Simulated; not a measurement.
# Optical spectrum of SnSe2, level by level, part 2 of 2

Aim: to see which settings the spectrum of SnSe2 depends on, and what each costs.

DFT, PBE, plane-wave PAW, default files, scalar-relativistic, independent-particle optical response without local fields.

So far. Step 4 (Functional LDA): ε∞ goes from 11.5 to 12.7, the least direct gap goes from 1.10 to 0.879 eV, the onset goes from 1.27 to 1.13 eV and the main peak goes from 3.87 to 3.78 eV, at about the same cost. Step 5 (Functional PBEsol): ε∞ goes from 11.5 to 12.1, the least direct gap goes from 1.10 to 1.01 eV, the onset goes from 1.27 to 1.21 eV and the main peak goes from 3.87 to 3.83 eV, at about the same cost.

## Step 6: Spin-orbit coupling (continued)

Level of this step: DFT, PBE, plane-wave PAW, default files, with spin-orbit coupling, independent-particle optical response without local fields.

The Im ε, E ∥ x or y has structure finer than the step of the table below, so its rows give means over 0.5 eV, whole bins alone (the curve runs from 0 to 20 eV). Peaks (eV: height): base run 3.85: 19.1, 5.00: 17.4, 8.45: 5.70; spin-orbit coupling 3.85: 18.6, 8.45: 5.59.

The runs together, line E ∥ x or y. Im ε, E ∥ x or y against photon energy; means over each step:

```csv
photon energy (eV),base run,spin-orbit coupling
0.5,0,0
1.0,0.0342,0.0746
1.5,2.27,2.48
2.0,5.24,5.32
2.5,6.88,7.19
3.0,7.09,7.90
3.5,16.4,15.8
4.0,17.6,17.5
4.5,15.5,15.7
5.0,16.1,15.2
5.5,11.0,11.0
6.0,8.60,8.42
6.5,5.58,5.54
7.0,4.14,4.29
7.5,2.69,2.81
8.0,3.46,3.44
8.5,5.04,4.91
9.0,3.48,3.59
9.5,2.73,2.71
10.0,2.10,2.13
10.5,1.75,1.75
11.0,1.55,1.56
11.5,1.28,1.28
12.0,1.04,1.04
12.5,0.973,0.978
13.0,0.932,0.933
13.5,0.906,0.908
14.0,0.813,0.818
14.5,0.612,0.615
15.0,0.471,0.473
15.5,0.414,0.417
16.0,0.382,0.386
16.5,0.309,0.313
17.0,0.296,0.300
17.5,0.294,0.296
18.0,0.265,0.266
18.5,0.246,0.242
19.0,0.209,0.213
19.5,0.183,0.183
```

ε∞ goes from 11.5 to 11.6, the least direct gap goes from 1.10 to 1.06 eV, the onset goes from 1.27 to 1.25 eV and the main peak goes from 3.87 to 3.85 eV, at 12 times the base run's time.

## Step 7: Static response with local fields, r2SCAN

Perturbation theory gives the static response with local fields and the functional's kernel, and it needs no empty bands.

This step: DFT, r2SCAN, plane-wave PAW, default files, scalar-relativistic, static field response by perturbation theory with local fields.

input.yaml reads:

```yaml
crystal:
  lattice:
    - [3.811, 0.0, 0.0]
    - [-1.9055, 3.3004228138, 0.0]
    - [0.0, 0.0, 6.136]
  atoms:
    - { symbol: Sn, position: [0.0, 0.0, 0.0] }
    - { symbol: Se, position: [0.6666666667, 0.3333333333, 0.751] }
    - { symbol: Se, position: [0.3333333333, 0.6666666667, 0.249] }
kpoints:
  mp_grid: { grid: [7, 7, 4] }
scf:
  occupations: { method: fixed }
hamiltonian:
  xc: r2scan
  pseudopotentials: { kind: paw }
dielectric: {}
```

Run with:

```console
dft run input.yaml --threads 4 --pin off --max-ram 8192MiB --backend cpu --events-out ev --progress --plain --runs-dir out
```

Numbers of over 12 decimals in the logs are rounded to 6 here.

Log:

```text
[...]
Crystal: 3 atoms, lattice volume = 77.178 Å³
Basis set: ecut = 500 eV, 1949 PW (Γ), exchange–correlation on 120×120×180 points (64 copies of the dense FFT grid, shifted against one another)
Bands: 28, of which v1, the nominal top of the filled ones, is band 23 counted from 1 (22 counted from 0)
[...]
k-points: 60 of 196 (irreducible under 2 space group operations, time reversal used)
[...]
SCF 1 converged in 9 iterations: F = -16996.118582 eV  dr2 = 1.38e-11
[...]
DFPT response loops at Γ: preconditioner auto → Resta (q_TF=auto, 2.503 Å⁻¹)  ε∞=7.4 (no band partly filled); β = 1.00, the filter's whole step (`scf.mixing.beta` (0.50) is not read by the response loops at its default; to damp them type it under 1.00, their step now; it binds the ground state too); Broyden in place of MSR1
[...]
Bands: 24, of which v1, the nominal top of the filled ones, is band 23 counted from 1 (22 counted from 0)
k-points: 420 of 1568 (irreducible under 4 space group operations)
[...]
SCF 1 converged in 4 iterations: F = -16996.109396 eV  dr2 = 7.40e-9
[...]
SCF converged after 9 iterations
Free energy (F): -16996.118582 eV
[...]
Fermi energy:    7.822223 eV
[...]
ε∞ (high-frequency dielectric tensor):
[...]
solved inside a basis spanned on kpoints, on 14×14×8 k-points, its susceptibility summed on 16×16×10: ε∞ is read to err by 3.4e-2, Z* by 2.1e-2 e (field_mesh: kpoints solves on kpoints); Z* is corrected for what the basis lacks
```

The job ended after 4.7 min (4 threads of Arm Neoverse V2, shared host; peak memory 3.4 GiB; 18 min of CPU time).

Read-outs, printed or worked out from the files:

```
electronic dielectric constant ε∞, mean over x, y and z (by symmetry where fewer were run) : 8.837
```

ε∞ with local fields:

```
9.63 0.00 0.00
0.00 9.63 0.00
0.00 0.00 7.25
```

Diagonal elements. Born, by row:

```csv
atom,Z*xx (e),Z*yy (e),Z*zz (e)
Sn1,5.047,5.047,1.858
Se2,-2.524,-2.524,-0.929
Se3,-2.524,-2.524,-0.929
```

The principal values of the ε∞ with local fields are 7.25, 9.63 and 9.63.

## Step 8: Cost and result

Missteps, static runs and runs along another axis are left out of this table.

Times are for 4 threads of Arm Neoverse V2, shared host. The runs compared:

```csv
no.,run,"electronic dielectric constant ε∞, mean over x, y and z (by symmetry where fewer were run)",least direct gap on the mesh (eV),"absorption onset, first axis (α over 10⁴ cm⁻¹, or the direct gap if that lies higher) (eV)","main peak of Im epsilon, first axis (eV)",time,memory (GiB)
1,spectrum,11.51,1.104,1.275,3.867,81 s,1.1
2,functional r2SCAN,9.633,1.537,1.587,4.247,1.7 min,1.4
3,functional LDA,12.65,0.8788,1.130,3.779,84 s,1.1
4,functional PBEsol,12.07,1.006,1.205,3.830,84 s,1.1
5,spin-orbit coupling,11.59,1.059,1.249,3.845,16 min,3.1
```

## Step 9: Results

* electronic dielectric constant ε∞, mean over x, y and z (by symmetry where fewer were run) (independent particles): 11.5
* absorption onset, first axis (α over 10⁴ cm⁻¹, or the direct gap if that lies higher): 1.27 eV
* main peak of Im epsilon, first axis: 3.87 eV
* centre of weight of the strongest loss peak in the window, first axis: 17.4 eV
* photocurrent from vertical transitions in a film 500 nm thick on a perfect mirror (two passes), AM1.5G, no front reflection, all carriers collected: 37.6 mA/cm²
* electronic dielectric constant ε∞, mean over x, y and z (by symmetry where fewer were run) (static response with local fields, r2SCAN): 8.84

ε∞ moves most in “functional r2SCAN” (-16 %), “functional LDA” (+10 %) and “functional PBEsol” (+5 %). It changes by under 1 % in “spin-orbit coupling”. The absorption coefficient passes 10⁴ cm⁻¹ at 1.27 eV, in the infrared, so it absorbs across the visible. Across the runs of step 8 the electronic dielectric constant ε∞, mean over x, y and z (by symmetry where fewer were run) runs from 9.63 (functional r2SCAN) to 12.7 (functional LDA), while the wall time spans a factor of 12. In the base spectrum excitons and phonon-assisted transitions are missing, and so are local fields; PBE gaps are as a rule too small, which pulls the onset down and ε∞ up. In the base run ε includes the program's bounded estimate of what the bands above those summed add. Spin-orbit coupling is left out of the base run although heavy atoms are present.

[Logs are printed without paths, hosts, clocks, repeated set-up lines and the standing remarks that a program may print on its own settings, such as how far it seeks lower states.]

[Hosts, paths, dates, database ids (printed as entryN), source tags and the programs' standing remarks are cut or masked in the printed files.]
